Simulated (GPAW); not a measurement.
# A GW chain in GPAW: K2S (Fm-3m), part 2 of 2

How does a plane-wave GW calculation on K2S (Fm-3m) run from the first input to the gap?

GPAW 26.7.0; PBE and many-body steps on it, plane waves. Known limits of the many-body steps: not at the basis limit.

So far. Step 3 (Bands along the symmetry lines): The gap is 2.399 eV, as in the run before at this level. Step 4 (Empty states on the mesh, 4×4×4 mesh, 349 bands): On this mesh the gap is 2.399 eV.

### 5. Screening and self-energy, 4×4×4 mesh, 157 bands, screening to 78 eV

Now the one-shot GW correction: screening in the RPA, then the self-energy of the levels asked for.

This step: G0W0 on PBE, plane waves, PAW.

File run.py:

```python
import json
import numpy as np
from gpaw.mpi import world
from gpaw.response.g0w0 import G0W0

gw = G0W0('full.gpw',
    filename='gw',
    kpts=[0, 5],
    bands=(10, 14),
    ecut=78,
    nbands=157,
    integrate_gamma='WS',
    ppa=True)
gw.calculate()
res = {mode: {k: v for k, v in r.items() if k != 'sigma_eskwn'}
       for mode, r in gw.all_results.items()}

if world.rank == 0:
    with open('result.json', 'w') as f:
        json.dump(res, f, default=lambda x: x.tolist())
```

Launch:

```console
> mpirun -n 4 gpaw python run.py
```

Numbers of over 12 decimals in the logs are rounded to 6 here.

Log:

```text
Using integrator: PointIntegrator
FrequencyGridDescriptor(from 0.000+0.000j to 0.000+27.211j eV, 2 points)
Nonperiodic BCs:  [False False False]
Using integrator: PointIntegrator
FrequencyGridDescriptor(from 0.000+0.000j to 0.000+27.211j eV, 2 points)
Nonperiodic BCs:  [False False False]
  ___  _ _ _
 |   || | | |
 | | || | | |
 |__ ||_____|
 |___|

BZ k-points: Symmetries present (total): 48

  [... matrices ...]
64 k-points: 4 x 4 x 4 Monkhorst-Pack grid + [1/8,1/8,1/8]
8 k-points in the irreducible part of the Brillouin zone
       k-points in crystal coordinates                weights
   0:     0.00000000    0.00000000    0.00000000          1/64
   1:     0.25000000    0.25000000    0.00000000          6/64
   2:     0.25000000    0.25000000    0.25000000          8/64
   3:     0.50000000    0.25000000   -0.25000000          6/64
   4:     0.50000000    0.25000000    0.25000000         12/64
   5:     0.50000000    0.50000000    0.00000000          3/64
   6:     0.50000000    0.50000000    0.25000000         24/64
   7:     0.50000000    0.50000000    0.50000000          4/64

Distributing spins, k-points and bands (1 x 2 x 4) over 4 processes
Number of blocks: 1

Quasi particle states:
k-points (IBZ indices): [0, 5]
Band range: (10, 14)
  [... matrices ...]
Computational parameters:
Plane wave cut-off: 78 eV
Number of bands: 157
Coulomb cutoff: None
Broadening: 0.1 eV

fxc modes: GW
Kernel: RPA
Using Godby-Needs plasmon-pole approximation:
  Fitting energy: i*E0, E0 = 1.000 Hartree
Summing all q:

Calculating screened Coulomb potential
No Coulomb truncation
FrequencyGridDescriptor(from 0.000+0.000j to 0.000+27.211j eV, 2 points)
Removing empty qpoint cache files...

Calculating chi0 body with:
    Ground state adapter containing:
    Number of spins: 1
    Number of kpoints: 64
    Number of irreducible kpoints: 8
    Number of completely occupied states: 12
    Number of partially occupied states: 12
    Occupied states memory: 3.604065 M / cpu

    Linear response parametrization:
    q_c: [0.0, 0.0, 0.0]
    Number of frequency points: 2
    Planewave cutoff: 78.0
    Number of bands: 157
    Number of planewaves: 169
    Broadening (eta): 1e-06
    comm.size: 4
    kncomm.size: 4
    blockcomm.size: 1

    Memory estimate of potentially large arrays:
        chi0_wGG: 0.871613 M / cpu
Integrating chi0 body.

Symmetries of q_c:
    Direct symmetries (Uq -> q): 48
    Indirect symmetries (TUq -> q): 0
In total 48 allowed symmetries.

  [... matrices ...]
8 groups of equivalent kpoints. 87.5% reduction.

Integral kind: response function
Integrating chi0 head and wings.

Symmetries of q_c:
    Direct symmetries (Uq -> q): 48
    Indirect symmetries (TUq -> q): 0
In total 48 allowed symmetries.

  [... matrices ...]
8 groups of equivalent kpoints. 87.5% reduction.

Integral kind: response function wings

Calculating chi0 body with:
    Ground state adapter containing:
    Number of spins: 1
    Number of kpoints: 64
    Number of irreducible kpoints: 8
    Number of completely occupied states: 12
    Number of partially occupied states: 12
    Occupied states memory: 3.604065 M / cpu

    Linear response parametrization:
[... the further q-points ...]

Results:
f:      Occupation numbers
eps:     KS-eigenvalues [eV]
vxc:     KS vxc [eV]
exx:     Exact exchange [eV]
sigma:   Self-energies [eV]
dsigma:  Self-energy derivatives
Z:       Renormalization factors
qp:      QP-energies [eV]

k-point 0 (0): (0.000, 0.000, 0.000)                GW
band       f     eps     vxc     exx   sigma  dsigma       Z      qp
                                                                   GW
  10   1.000   1.224 -13.133 -16.427   1.764  -0.260   0.794   0.009
  11   1.000   1.224 -13.133 -16.427   1.764  -0.260   0.794   0.009
  12   0.000   3.819  -7.104  -3.975  -2.818  -0.172   0.853   4.084
  13   0.000   6.885  -9.325  -4.380  -3.312  -0.186   0.843   8.262

k-point 1 (5): (0.500, 0.500, 0.000)                GW
band       f     eps     vxc     exx   sigma  dsigma       Z      qp
                                                                   GW
  10   1.000   1.421 -13.719 -17.070   1.813  -0.260   0.793   0.201
  11   1.000   1.421 -13.719 -17.070   1.813  -0.260   0.793   0.201
  12   0.000   4.935  -6.284  -2.938  -2.868  -0.169   0.855   5.344
  13   0.000   6.725  -8.967  -4.421  -3.292  -0.184   0.845   7.784
```

Elapsed: 52 s, on 4 MPI ranks of Arm Neoverse V2, shared host; peak memory 1.4 GiB.

Numbers from this step:

| Quantity | Value |
| --- | --- |
| G0W0 gap on the points computed | 3.883 eV |
| least direct G0W0 gap on the computed points | 4.075 eV |
| Z at the valence top | 0.7934 |
| Z at the conduction bottom | 0.8534 |
| starting gap on the mesh | 2.399 eV |
| k of the valence top | 0.5, 0.5, 0 |
| k of the conduction bottom | 0, 0, 0 |

The gap on the mesh goes from 2.40 eV to 3.88 eV, a correction of +1.48 eV.

Limits: finite bands, cutoff and mesh. v1 is the top filled band, c1 the lowest empty one. The levels before and after the correction (eV, zero at the valence-band top of each column):

|  | conduction bottom | valence top |
| --- | --- | --- |
| Kohn-Sham | 2.40 | 0.00 |
| G0W0 | 3.88 | 0.00 |

|  | level | energy (eV) |
| --- | --- | --- |
| Kohn-Sham | Γ v2-v1 | -0.197 |
| Kohn-Sham | Γ c1 | 2.399 |
| Kohn-Sham | Γ c2 | 5.465 |
| Kohn-Sham | (0.5 0.5 0) v2-v1 | 0.000 |
| Kohn-Sham | (0.5 0.5 0) c1 | 3.514 |
| Kohn-Sham | (0.5 0.5 0) c2 | 5.304 |
| G0W0 | Γ v2-v1 | -0.192 |
| G0W0 | Γ c1 | 3.883 |
| G0W0 | Γ c2 | 8.062 |
| G0W0 | (0.5 0.5 0) v2-v1 | 0.000 |
| G0W0 | (0.5 0.5 0) c1 | 5.143 |
| G0W0 | (0.5 0.5 0) c2 | 7.583 |

### 6. Where the time went

Times are wall times on 4 MPI ranks of Arm Neoverse V2, shared host, good to a factor of about two.

| step | time | share | memory (GiB) |
| --- | --- | --- | --- |
| ground state | 9.1 s | 8 % | 0.7 |
| bands along the symmetry lines | 25 s | 23 % | 0.77 |
| empty states on the mesh | 24 s | 21 % | 2.2 |
| screening and self-energy | 52 s | 48 % | 1.4 |

### 7. What came out

```json
{
 "PBE gap": "2.40 eV, indirect",
 "G0W0 gap on the mesh": "3.88 eV",
 "GW settings": "4×4×4 mesh, 157 bands, screening to 78 eV, Godby-Needs plasmon pole",
 "known limits": "not at the basis limit"
}
```

G0W0 moves the gap on the mesh from 2.40 eV to 3.88 eV (+1.48 eV), with Z of 0.79 and 0.85 at the edges. Only 2 of the mesh's irreducible points were corrected, so a valley elsewhere could overtake. The dearest step here is «screening and self-energy». Bands and cutoff are finite, so the gap is not at the basis limit. The miss can reach some tenths of an eV and take either sign; the mesh is an error of its own. These stock PAW sets were not made for GW. In the G0W0 run levels were corrected at 2 k points alone, so a gap called «on the mesh» is the least over those, and an edge elsewhere would be missed.

[Paths, hosts, dates, memory and timing lines, banners, echoed tables and standing remarks are left out of the program output.]

[Logs are printed without paths, hosts, clocks, repeated set-up lines and the standing remarks that a program may print on its own settings, such as how far it seeks lower states.]

[Runs of the session that timed out or met a known fault of the program may be left out.]

[Hosts, paths, dates, database ids (printed as entryN), source tags and the programs' standing remarks are cut or masked in the printed files.]
